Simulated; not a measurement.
**Bi_O (0) in a 60-atom cell of RbIO3 (R3m)**

Aim: the structure, spin and electronic states of Bi_O in RbIO3 (R3m) with charge 0. The model is a cell of 60 host atoms with 1 O taken out and 1 Bi put in.

Calculated with an electronic-structure code; plane-wave PAW DFT, PBEsol; relaxation and single points of a defect supercell.

## 1. The starting structure

The cell holds 60 atoms: 12 Rb, 12 I, 35 O and 1 Bi. Its edges and angles: a = 10.058 Å, b = 10.058 Å, c = 12.619 Å, α = 71.7°, β = 71.7°, γ = 65.8°. It derives from RbIO3 (space group R3m). Nearest the centre at fractional (0.520, 0.372, 0.388): Bi23 at 0.00 Å, I11 at 1.83 Å, I40 at 2.67 Å, O14 at 2.80 Å, O29 at 2.80 Å, Rb5 at 3.04 Å, Rb32 at 3.18 Å, Rb4 at 3.18 Å.

Known beforehand: the electronic dielectric constant, (4.11, 4.11, 3.51), and the static one, (9.15, 9.15, 7.48), from a response run on this crystal (DFPT, PBEsol) at that run's own cell.

The cell's shortest repeat is 10.1 Å.

The total moment is held at 1 μB.

## 2. Relaxing the atoms, PBEsol

Each atom starts 0.05 Å or so off its site in a random direction. Forces are taken at one point at (¼, ¼, ¼). The electron count is odd, so at least one spin is unpaired; this run locks the moment at 1 μB.

q0_M1.relax/input.yaml

```yaml
crystal:
  lattice:
    - [-3.1548727, 5.46439986, 7.83265126]
    - [6.3097454, 5.0e-08, 7.8326513]
    - [6.3097454, 10.92879962, -7.0e-08]
  atoms:
    - { symbol: Rb, position: [0.2571769, 0.2571769, 0.37141155] }
    - { symbol: Rb, position: [0.2571769, 0.59051023, 0.03807822] }
    - { symbol: Rb, position: [0.2571769, 0.92384356, 0.20474488] }
    - { symbol: Rb, position: [0.7571769, 0.09051023, 0.28807822] }
    - { symbol: Rb, position: [0.7571769, 0.42384356, 0.45474488] }
    - { symbol: Rb, position: [0.7571769, 0.7571769, 0.12141155] }
    - { symbol: I, position: [0.00137521, 0.00137521, 0.49931239] }
    - { symbol: I, position: [0.00137521, 0.33470854, 0.16597906] }
    - { symbol: I, position: [0.00137521, 0.66804188, 0.33264573] }
    - { symbol: I, position: [0.50137521, 0.16804188, 0.08264573] }
    - { symbol: I, position: [0.50137521, 0.50137521, 0.24931239] }
    - { symbol: I, position: [0.50137521, 0.83470854, 0.41597906] }
    - { symbol: O, position: [0.29807874, 0.26011985, 0.11045035] }
    - { symbol: O, position: [0.29807874, 0.59345319, 0.27711702] }
    - { symbol: O, position: [0.29807874, 0.92678652, 0.44378368] }
    - { symbol: O, position: [0.79807874, 0.09345319, 0.02711702] }
    - { symbol: O, position: [0.79807874, 0.42678652, 0.19378368] }
    - { symbol: O, position: [0.79807874, 0.76011985, 0.36045035] }
    - { symbol: O, position: [0.01960958, 0.20525569, 0.3045491] }
    - { symbol: O, position: [0.01960958, 0.53858902, 0.47121577] }
    - { symbol: O, position: [0.01960958, 0.87192235, 0.13788244] }
    - { symbol: O, position: [0.51960958, 0.03858902, 0.22121577] }
    - { symbol: Bi, position: [0.51960958, 0.37192235, 0.38788244] }
    - { symbol: O, position: [0.51960958, 0.70525569, 0.0545491] }
    - { symbol: O, position: [0.01960958, 0.20525569, 0.08301827] }
    - { symbol: O, position: [0.01960958, 0.53858902, 0.24968493] }
    - { symbol: O, position: [0.01960958, 0.87192235, 0.4163516] }
    - { symbol: O, position: [0.51960958, 0.03858902, -0.00031507] }
    - { symbol: O, position: [0.51960958, 0.37192235, 0.1663516] }
    - { symbol: O, position: [0.51960958, 0.70525569, 0.33301827] }
    - { symbol: Rb, position: [0.2571769, 0.2571769, 0.87141155] }
    - { symbol: Rb, position: [0.2571769, 0.59051023, 0.53807822] }
    - { symbol: Rb, position: [0.2571769, 0.92384356, 0.70474488] }
    - { symbol: Rb, position: [0.7571769, 0.09051023, 0.78807822] }
    - { symbol: Rb, position: [0.7571769, 0.42384356, 0.95474488] }
    - { symbol: Rb, position: [0.7571769, 0.7571769, 0.62141155] }
    - { symbol: I, position: [0.00137521, 0.00137521, 0.99931239] }
    - { symbol: I, position: [0.00137521, 0.33470854, 0.66597906] }
    - { symbol: I, position: [0.00137521, 0.66804188, 0.83264573] }
    - { symbol: I, position: [0.50137521, 0.16804188, 0.58264573] }
    - { symbol: I, position: [0.50137521, 0.50137521, 0.74931239] }
    - { symbol: I, position: [0.50137521, 0.83470854, 0.91597906] }
    - { symbol: O, position: [0.29807874, 0.26011985, 0.61045035] }
    - { symbol: O, position: [0.29807874, 0.59345319, 0.77711702] }
    - { symbol: O, position: [0.29807874, 0.92678652, 0.94378368] }
    - { symbol: O, position: [0.79807874, 0.09345319, 0.52711702] }
    - { symbol: O, position: [0.79807874, 0.42678652, 0.69378368] }
    - { symbol: O, position: [0.79807874, 0.76011985, 0.86045035] }
    - { symbol: O, position: [0.01960958, 0.20525569, 0.8045491] }
    - { symbol: O, position: [0.01960958, 0.53858902, 0.97121577] }
    - { symbol: O, position: [0.01960958, 0.87192235, 0.63788244] }
    - { symbol: O, position: [0.51960958, 0.03858902, 0.72121577] }
    - { symbol: O, position: [0.51960958, 0.37192235, 0.88788244] }
    - { symbol: O, position: [0.51960958, 0.70525569, 0.5545491] }
    - { symbol: O, position: [0.01960958, 0.20525569, 0.58301827] }
    - { symbol: O, position: [0.01960958, 0.53858902, 0.74968493] }
    - { symbol: O, position: [0.01960958, 0.87192235, 0.9163516] }
    - { symbol: O, position: [0.51960958, 0.03858902, 0.49968493] }
    - { symbol: O, position: [0.51960958, 0.37192235, 0.6663516] }
    - { symbol: O, position: [0.51960958, 0.70525569, 0.83301827] }
  host:
    repeats: [1, 1, 2]
    atoms:
      - { symbol: Rb, position: [0.2571769, 0.2571769, 0.7428231] }
      - { symbol: Rb, position: [0.2571769, 0.59051023, 0.07615644] }
      # ... 28 more atoms of the perfect host
basis:
  ecutwfc: 420
  xc_grid: 2
hamiltonian:
  xc: pbesol
kpoints:
  mp_grid: { grid: [1, 1, 1], shift: [0.25, 0.25, 0.25] }
magnetization:
  spin_polarized: true
  initial_magnetization: 1
  spin_locking: { lock_magnetization: hard }
scf:
  occupations: { method: fixed }
  max_iter: 100
output:
  forces: true
  charged_corrections:
    epsilon: [4.11, 4.11, 3.51]
    static_epsilon: [9.15, 9.15, 7.48]
    defect_position: [0.51961, 0.371922, 0.387882]
relax:
  f_tol: 0.02
  max_steps: 80
  random_displacement: { amplitude: 0.05, seed: 1444 }
checkpoint:
  write: "../q0_M1.relax.run"
  compress: false
  write_wavefunctions: true
  write_every: 100000
```

Launch:

```console
dft run input.yaml --threads 4 --pin off --max-ram 7536MiB --backend cpu --events-out ev --progress --plain --runs-dir out
```

Numbers of over 12 decimals in the logs are rounded to 6 here.

The log of the run:

```text
[... repeated set-up lines and file paths are left out, and long positions are rounded to six places ...]
Engine: dft, aarch64-unknown-linux-gnu
Pseudopotentials: kind: paw
Pseudopotential: Rb, paw, valence charge 9, recommended cutoff 420 eV (normal), Rb.paw
Pseudopotential: I, paw, valence charge 17, recommended cutoff 420 eV (normal), I.paw
Pseudopotential: O, paw, valence charge 6, recommended cutoff 420 eV (normal), O.paw
Pseudopotential: Bi, paw, valence charge 15, recommended cutoff 420 eV (normal), Bi.paw
Functional definition: PBEsol
  exchange = pbesol_x
  correlation = pbesol_c
Crystal: 60 atoms, lattice volume = 1080.247 Å³
Basis set: ecut = 420 eV, 21113 PW (Γ), exchange–correlation on 144×144×180 points (8 copies of the dense FFT grid, shifted against one another)
Bands: 329, of which v1, the nominal top of the filled ones, is band 269 counted from 1 (268 counted from 0)
Symmetry: 1 space group operations
k-points: 1
Non-local potential: Rb, projectors of the file, l = 0: 3, l = 1: 2, l = 2: 2
Non-local potential: I, projectors of the file, l = 0: 2, l = 1: 2, l = 2: 2, l = 3: 2
Non-local potential: O, projectors of the file, l = 0: 2, l = 1: 2, l = 2: 1
Non-local potential: Bi, projectors of the file, l = 0: 2, l = 1: 2, l = 2: 2, l = 3: 2
PAW form: soft (Blöchl's): semilocal exchange-correlation on the pseudo side does not see the compensation charge
PAW frozen core: Rb, regenerated for the run's functional, and the local potential with it (the file was generated under x = pbe(κ = 0.804, μ = 0.219515), c = pbe(β = 0.066725))
PAW frozen core: I, regenerated for the run's functional, and the local potential with it (the file was generated under x = pbe(κ = 0.804, μ = 0.219515), c = pbe(β = 0.066725))
PAW frozen core: O, regenerated for the run's functional, and the local potential with it (the file was generated under x = pbe(κ = 0.804, μ = 0.219515), c = pbe(β = 0.066725))
PAW frozen core: Bi, regenerated for the run's functional, and the local potential with it (the file was generated under x = pbe(κ = 0.804, μ = 0.219515), c = pbe(β = 0.066725))
PAW one-centre angular grid: Rb, 110 points (default); XC on 64 Gauss nodes
PAW one-centre angular grid: I, 590 points (default); XC on 64 Gauss nodes
PAW one-centre angular grid: O, 110 points (default); XC on 64 Gauss nodes
PAW one-centre angular grid: Bi, 590 points (default); XC on 64 Gauss nodes
Initial density: superposition of atomic densities (chi_scale 0.1, normalization cell, long waves kept (reshape's long-wave potential 0.54 eV rms))
Starting moments: Σ|m| = 1 μB on 60 of 60 sites
Initial wavefunctions: pseudopotential atomic-orbital guess
Functional: x = pbesol(κ = 0.804, μ = 0.123457), c = pbesol(β = 0.046)
SCF iter   1: F=—  HF=-159665.211230 eV  |F-HF|=—  |Δ(HF+E_count)|=         —  Δρ=3.73e-2 (↑3.66e-2 ↓3.73e-2)  dr2=1.45e2  dr2_m=4.25e-2  M=1.000 μB ∫|m|=1.047 μB  β_m=0.30  ethr=3.10e-3  ⟨swp⟩=8.0  Hψ=2716  notcnv=0  defer=116
preconditioner: auto → Resta (q_TF=auto, 2.428 Å⁻¹)  ε∞=3.7  [insulator: Δε(μ)=0.516 eV  Ē_g=13.509 eV  n_scr=254 (ndim 8)  ℏωp=22.1 eV  f_vac=0.013  ε∞_Penn≈3.7]
spin=Collinear: Resta preconditioning applied to the charge; magnetization (m = ρ↑ − ρ↓) channel mixes plain (no charge-response kernel on spin).
SCF iter   2: F=—  HF=-159635.431292 eV  |F-HF|=—  |Δ(HF+E_count)|=    2.98e1  Δρ=2.50e-2 (↑2.45e-2 ↓2.50e-2)  dr2=6.61e1  dr2_m=1.54e-2  M=1.000 μB ∫|m|=1.084 μB  β_m=0.57  ethr=3.10e-3  ⟨swp⟩=4.5  Hψ=1282  notcnv=0  defer=117
SCF iter   3: F=—  HF=-159611.438416 eV  |F-HF|=—  |Δ(HF+E_count)|=    2.40e1  Δρ=1.13e-2 (↑8.28e-3 ↓1.13e-2)  dr2=5.19e0  dr2_m=1.25e-1  M=1.000 μB ∫|m|=1.172 μB  β_m=0.56  ethr=3.10e-3  ⟨swp⟩=6.0  Hψ=1667  notcnv=0  defer=116
SCF iter   4: F=—  HF=-159610.231233 eV  |F-HF|=—  |Δ(HF+E_count)|=    1.21e0  Δρ=4.54e-3 (↑4.44e-3 ↓4.54e-3)  dr2=1.22e0  dr2_m=3.73e-2  M=1.000 μB ∫|m|=1.116 μB  β_m=0.72  ethr=9.67e-4  ⟨swp⟩=3.5  Hψ=946  notcnv=0  defer=117
SCF iter   5: F=—  HF=-159610.109148 eV  |F-HF|=—  |Δ(HF+E_count)|=   1.22e-1  Δρ=4.86e-3 (↑3.84e-3 ↓4.86e-3)  dr2=9.21e-1  dr2_m=1.00e-2  M=1.000 μB ∫|m|=1.087 μB  β_m=0.60  ethr=2.27e-4  ⟨swp⟩=4.5  Hψ=1034  notcnv=0  defer=117
SCF iter   6: F=—  HF=-159609.951282 eV  |F-HF|=—  |Δ(HF+E_count)|=   1.58e-1  Δρ=1.35e-3 (↑1.18e-3 ↓1.35e-3)  dr2=7.82e-2  dr2_m=8.76e-4  M=1.000 μB ∫|m|=1.084 μB  β_m=0.62  ethr=1.71e-4  ⟨swp⟩=4.0  Hψ=927  notcnv=0  defer=117
SCF iter   7: F=—  HF=-159609.940771 eV  |F-HF|=—  |Δ(HF+E_count)|=   1.05e-2  Δρ=1.11e-3 (↑5.82e-4 ↓1.11e-3)  dr2=3.25e-2  dr2_m=1.29e-3  M=1.000 μB ∫|m|=1.085 μB  β_m=0.58  ethr=1.46e-5  ⟨swp⟩=4.0  Hψ=1124  notcnv=0  defer=117
SCF iter   8: F=—  HF=-159609.939985 eV  |F-HF|=—  |Δ(HF+E_count)|=   7.86e-4  Δρ=7.76e-4 (↑3.71e-4 ↓7.76e-4)  dr2=1.48e-2  dr2_m=7.14e-4  M=1.000 μB ∫|m|=1.085 μB  β_m=0.50  ethr=6.04e-6  ⟨swp⟩=3.5  Hψ=920  notcnv=0  defer=117
SCF iter   9: F=—  HF=-159609.939354 eV  |F-HF|=—  |Δ(HF+E_count)|=   6.31e-4  Δρ=3.13e-4 (↑1.85e-4 ↓3.13e-4)  dr2=2.66e-3  dr2_m=1.03e-4  M=1.000 μB ∫|m|=1.085 μB  β_m=0.56  ethr=2.75e-6  ⟨swp⟩=2.0  Hψ=760  notcnv=0  defer=117
SCF iter  10: F=—  HF=-159609.938767 eV  |F-HF|=—  |Δ(HF+E_count)|=   5.87e-4  Δρ=1.19e-4 (↑7.88e-5 ↓1.19e-4)  dr2=4.19e-4  dr2_m=1.29e-5  M=1.000 μB ∫|m|=1.085 μB  β_m=0.53  ethr=4.95e-7  ⟨swp⟩=2.0  Hψ=969  notcnv=0  defer=117
SCF iter  11: F=—  HF=-159609.938806 eV  |F-HF|=—  |Δ(HF+E_count)|=   3.84e-5  Δρ=2.40e-5 (↑2.25e-5 ↓2.40e-5)  dr2=2.02e-5  dr2_m=3.16e-7  M=1.000 μB ∫|m|=1.085 μB  β_m=0.57  ethr=7.80e-8  ⟨swp⟩=2.5  Hψ=762  notcnv=0  defer=117
SCF iter  12: F=—  HF=-159609.938816 eV  |F-HF|=—  |Δ(HF+E_count)|=   1.03e-5  Δρ=1.15e-5 (↑1.05e-5 ↓1.15e-5)  dr2=4.21e-6  dr2_m=1.12e-7  M=1.000 μB ∫|m|=1.085 μB  β_m=0.57  ethr=1.86e-9  ⟨swp⟩=5.0  Hψ=1985  notcnv=0
SCF iter  13: F=-159609.938818 eV  HF=-159609.938818 eV  |F-HF|=3.03e-8  |Δ(HF+E_count)|=   2.52e-6  Δρ=5.94e-6 (↑3.68e-6 ↓5.94e-6)  dr2=9.96e-7  dr2_m=5.01e-8  M=1.000 μB ∫|m|=1.085 μB  ethr=7.85e-10  ⟨swp⟩=3.0  Hψ=1579  notcnv=0
SCF 1 converged in 13 iterations: F = -159609.938818 eV  dr2 = 9.96e-7
  greatest PAW one-centre occupation: 1.002 electrons in one spin orbital (limit 2), on the I atom at site 10 (counted from 0), in its partial waves of l = 2
relax step   1: F+E_penalty+E_count = -159609.93881835 eV  Δ(F+E_penalty+E_count) = +0.000e0 eV  max|allowed force component| = 5.087e1 eV/Å  Δτ_max = 0.0000 Å  (13 SCF iters, dr2 threshold 1.00e-5 eV, accepted)
[... the SCF cycles and remarks between the steps are left out from here to the last step ...]
[...]
relax step   8: F+E_penalty+E_count = -159627.75912022 eV  Δ(F+E_penalty+E_count) = -3.339e-2 eV  max|allowed force component| = 1.687e-1 eV/Å  Δτ_max = 0.0605 Å  (7 SCF iters, dr2 threshold 1.47e-5 eV, accepted)
relax step   9: F+E_penalty+E_count = -159627.77261510 eV  Δ(F+E_penalty+E_count) = -1.349e-2 eV  max|allowed force component| = 6.151e-2 eV/Å  Δτ_max = 0.0627 Å  (7 SCF iters, dr2 threshold 1.17e-5 eV, accepted)
relax step  10: F+E_penalty+E_count = -159627.77771826 eV  Δ(F+E_penalty+E_count) = -5.103e-3 eV  max|allowed force component| = 6.550e-2 eV/Å  Δτ_max = 0.0269 Å  (8 SCF iters, dr2 threshold 5.03e-7 eV, accepted)
relax step  11: F+E_penalty+E_count = -159627.77881305 eV  Δ(F+E_penalty+E_count) = -1.095e-3 eV  max|allowed force component| = 1.394e-1 eV/Å  Δτ_max = 0.0566 Å  (9 SCF iters, dr2 threshold 5.70e-7 eV, accepted)
relax step  12: F+E_penalty+E_count = -159627.78244642 eV  Δ(F+E_penalty+E_count) = -3.633e-3 eV  max|allowed force component| = 3.355e-2 eV/Å  Δτ_max = 0.0189 Å  (5 SCF iters, dr2 threshold 1.94e-5 eV, accepted)
relax step  13: F+E_penalty+E_count = -159627.78288482 eV  Δ(F+E_penalty+E_count) = -4.384e-4 eV  max|allowed force component| = 2.655e-2 eV/Å  Δτ_max = 0.0183 Å  (8 SCF iters, accepted)
relax step  14: F+E_penalty+E_count = -159627.78369764 eV  Δ(F+E_penalty+E_count) = -8.128e-4 eV  max|allowed force component| = 2.300e-2 eV/Å  Δτ_max = 0.0137 Å  (8 SCF iters, accepted)
SCF iter   1: F=—  HF=-159627.785712 eV  |F-HF|=—  |Δ(HF+E_count)|=         —  Δρ=4.54e-4 (↑4.34e-4 ↓4.54e-4)  dr2=4.53e-3  dr2_m=7.17e-5  M=1.000 μB ∫|m|=1.106 μB  β_m=0.30  ethr=9.13e-6  ⟨swp⟩=6.0  Hψ=1375  notcnv=0  defer=117
SCF iter   2: F=—  HF=-159627.785069 eV  |F-HF|=—  |Δ(HF+E_count)|=   6.44e-4  Δρ=3.06e-4 (↑2.94e-4 ↓3.06e-4)  dr2=1.67e-3  dr2_m=3.58e-5  M=1.000 μB ∫|m|=1.106 μB  β_m=0.51  ethr=8.43e-7  ⟨swp⟩=2.0  Hψ=1112  notcnv=0  defer=117
SCF iter   3: F=—  HF=-159627.784844 eV  |F-HF|=—  |Δ(HF+E_count)|=   2.25e-4  Δρ=1.07e-4 (↑1.07e-4 ↓1.05e-4)  dr2=3.47e-4  dr2_m=3.38e-6  M=1.000 μB ∫|m|=1.106 μB  β_m=0.49  ethr=3.10e-7  ⟨swp⟩=2.0  Hψ=940  notcnv=0  defer=117
SCF iter   4: F=—  HF=-159627.784808 eV  |F-HF|=—  |Δ(HF+E_count)|=   3.64e-5  Δρ=2.77e-5 (↑2.77e-5 ↓2.62e-5)  dr2=2.45e-5  dr2_m=2.63e-7  M=1.000 μB ∫|m|=1.106 μB  β_m=0.65  ethr=6.47e-8  ⟨swp⟩=2.0  Hψ=939  notcnv=0  defer=117
SCF iter   5: F=—  HF=-159627.784236 eV  |F-HF|=—  |Δ(HF+E_count)|=   5.72e-4  Δρ=1.00e-5 (↑1.00e-5 ↓1.00e-5)  dr2=4.03e-6  dr2_m=8.53e-9  M=1.000 μB ∫|m|=1.106 μB  β_m=0.63  ethr=4.57e-9  ⟨swp⟩=2.0  Hψ=939  notcnv=0  defer=117
SCF iter   6: F=—  HF=-159627.784236 eV  |F-HF|=—  |Δ(HF+E_count)|=   8.98e-8  Δρ=5.19e-6 (↑5.04e-6 ↓5.19e-6)  dr2=9.45e-7  dr2_m=4.63e-9  M=1.000 μB ∫|m|=1.106 μB  β_m=0.65  ethr=7.51e-10  ⟨swp⟩=2.5  Hψ=910  notcnv=0  defer=117
SCF iter   7: F=—  HF=-159627.784236 eV  |F-HF|=—  |Δ(HF+E_count)|=   1.76e-7  Δρ=1.96e-6 (↑1.94e-6 ↓1.96e-6)  dr2=1.42e-7  dr2_m=7.41e-10  M=1.000 μB ∫|m|=1.106 μB  β_m=0.67  ethr=1.76e-10  ⟨swp⟩=2.0  Hψ=895  notcnv=0  defer=117
SCF iter   8: F=-159627.784236 eV  HF=-159627.784236 eV  |F-HF|=1.28e-8  |Δ(HF+E_count)|=   6.19e-8  Δρ=9.96e-7 (↑9.74e-7 ↓9.96e-7)  dr2=3.81e-8  dr2_m=1.25e-10  M=1.000 μB ∫|m|=1.106 μB  ethr=1.86e-11  ⟨swp⟩=4.0  Hψ=1746  notcnv=0
SCF 15 converged in 8 iterations: F = -159627.784236 eV  dr2 = 3.81e-8
relax step  15: F+E_penalty+E_count = -159627.78423584 eV  Δ(F+E_penalty+E_count) = -5.382e-4 eV  max|allowed force component| = 1.783e-2 eV/Å  Δτ_max = 0.0165 Å  (8 SCF iters, accepted)
NSCF: frozen V_eff on 1 k-points
the band table was solved once a step of the walk had ended and its energy, with any forces and stress, was formed, with the checks that follow a solve (3048 applications of the Hamiltonian). They found nothing against the state; [...]
SCF converged after 8 iterations
Stability checked in part: among states of this total moment the steps that led to this state did not find it unstable. No probe was made; neither looks for a lower state of another moment (fixed_total_moment; see scf.lower_state_search)
Magnetization: 1.0000 μB (269.0000 up, 268.0000 down)
Absolute magnetization: 1.1141 μB (∫|ρ↑−ρ↓|, with the PAW one-centre terms)
Spin contamination: 0.0045 ħ² per cell (⟨S²⟩ above its minimum at these occupations)
Per-site moments (μB) at R_I (Å): [(0.000180437, 1.224664), (0.00015019, 1.224175), (-1.2083269068159022e-5, 1.202662), [... 57 left out ...]
Free energy (F): -159627.784236 eV
Harris-Foulkes:  -159627.784236 eV  (|F-HF|=1.28e-8)
Internal energy: -159627.784236 eV  (E = F + TS)
E sigma→0 (E₀):  -159627.784236 eV
Fermi energy:    7.329173 (↑ 7.272353, ↓ 7.329173) eV
--- Per-component energies (eV) ---
  E_band       = -5855.586977
  E_kinetic    = 11033.995044
  E_local      = -47065.708586  (includes V_loc(G=0)·N_el)
  E_nonlocal   = 3271.741578
  E_hartree    = 20230.528156
  E_xc         = -5792.485664
  E_vxc        = -6612.063733  (∫ρ·V_xc dr)
  E_paw        = -103480.924427  (= ΣΔE_a)
  E_vpaw       = -6944.693869  (= ΣTr[D̂ρ^β])
  E_aug_tail   = 0.085133  (compensation charges beyond the density's cutoff)
  E_ewald      = -37832.770052
  E_core_change = 7.754583  (= ΣΔE_core)
  E_smearing   = -0.000000  (= −TS)
  E_closure    = 0.000000  (closes the sum)
  Σ components = -159627.784236   (vs F -159627.784236, Δ=0.00e0)
--- Forces (eV/Å), atoms counted from 1 ---
  atom   1  Rb     0.00179546     0.00171648     0.00460289
  atom   2  Rb     0.00223054    -0.00069449    -0.00117601
  [... 1 atom left out ...]
  atom   4  Rb     0.00266855    -0.00023645    -0.00174036
  atom   5  Rb    -0.00423707    -0.00211687     0.00226210
  [... 5 atoms left out ...]
  atom  11  I     -0.01060735     0.01390079    -0.00331803
  [... 2 atoms left out ...]
  atom  14  O      0.00354571    -0.00329200     0.00221753
  [... 8 atoms left out ...]
  atom  23  Bi     0.00727296    -0.00270631     0.00198654
  [... 5 atoms left out ...]
  atom  29  O     -0.00113262     0.00096996    -0.00216389
  atom  30  O      0.00129375     0.00146515    -0.00170672
  [... 1 atom left out ...]
  atom  32  Rb     0.00019444    -0.00198813     0.00266235
  [... 7 atoms left out ...]
  atom  40  I      0.00285746     0.00642815    -0.00176482
  [... 2 atoms left out ...]
  atom  43  O     -0.00719339     0.00336150     0.00047565
  [... 17 atoms left out ...]
  max |Σ_I F_I| component: 4.83e-5 eV/Å
--- Band table (eV) ---
  k-point 0 ↑: bands = ["-40.9055", "-40.9037", "-40.9033", "-40.8996", [... 321 left out ...] "14.5535", "14.6546", "14.7067", "14.7346"]
  k-point 0 ↓: bands = ["-40.9049", "-40.9036", "-40.9029", "-40.8995", [... 321 left out ...] "14.5820", "14.6799", "14.7155", "14.7457"]
--- Relaxed structure (15 steps of the walk, 15 accepted, 0 SCFs on fresh bases) ---
  F+E_penalty+E_count = -159627.78423584 eV   max|allowed force component| = 1.783e-2 eV/Å
  atoms:
    - { symbol: Rb, position: [0.263223, 0.255835, 0.369401] }
    - { symbol: Rb, position: [0.254162, 0.595378, 0.028402] }
    [... 1 atom left out ...]
    - { symbol: Rb, position: [0.769430, 0.075984, 0.278005] }
    - { symbol: Rb, position: [0.826087, 0.444777, 0.456268] }
    [... 5 atoms left out ...]
    - { symbol: I, position: [0.493369, 0.528946, 0.215933] }
    [... 2 atoms left out ...]
    - { symbol: O, position: [0.287121, 0.621824, 0.249157] }
    [... 8 atoms left out ...]
    - { symbol: Bi, position: [0.559146, 0.376672, 0.428744] }
    [... 5 atoms left out ...]
    - { symbol: O, position: [0.512178, 0.381282, 0.147385] }
    - { symbol: O, position: [0.511300, 0.720938, 0.320035] }
    [... 1 atom left out ...]
    - { symbol: Rb, position: [0.228947, 0.624364, 0.547774] }
    [... 7 atoms left out ...]
    - { symbol: I, position: [0.492730, 0.140263, 0.603207] }
    [... 2 atoms left out ...]
    - { symbol: O, position: [0.287329, 0.223093, 0.642202] }
    [... 17 atoms left out ...]
```

Run time: 9.9 min. Hardware: 4 threads of Arm Neoverse V1, shared host; peak memory 3.9 GiB.

(Continued in part 2 of 2.)

[Logs are printed without paths, hosts, clocks, repeated set-up lines and the standing remarks that a program may print on its own settings, such as how far it seeks lower states.]

[Hosts, paths, dates, database ids (printed as entryN), source tags and the programs' standing remarks are cut or masked in the printed files.]

[A defect's name tells the site on which it was built; relaxed atoms can leave that site.]

[For some hosts the program warned that the k-mesh of the response run may be too coarse for force constants and the static dielectric constant; such warnings are not shown here.]
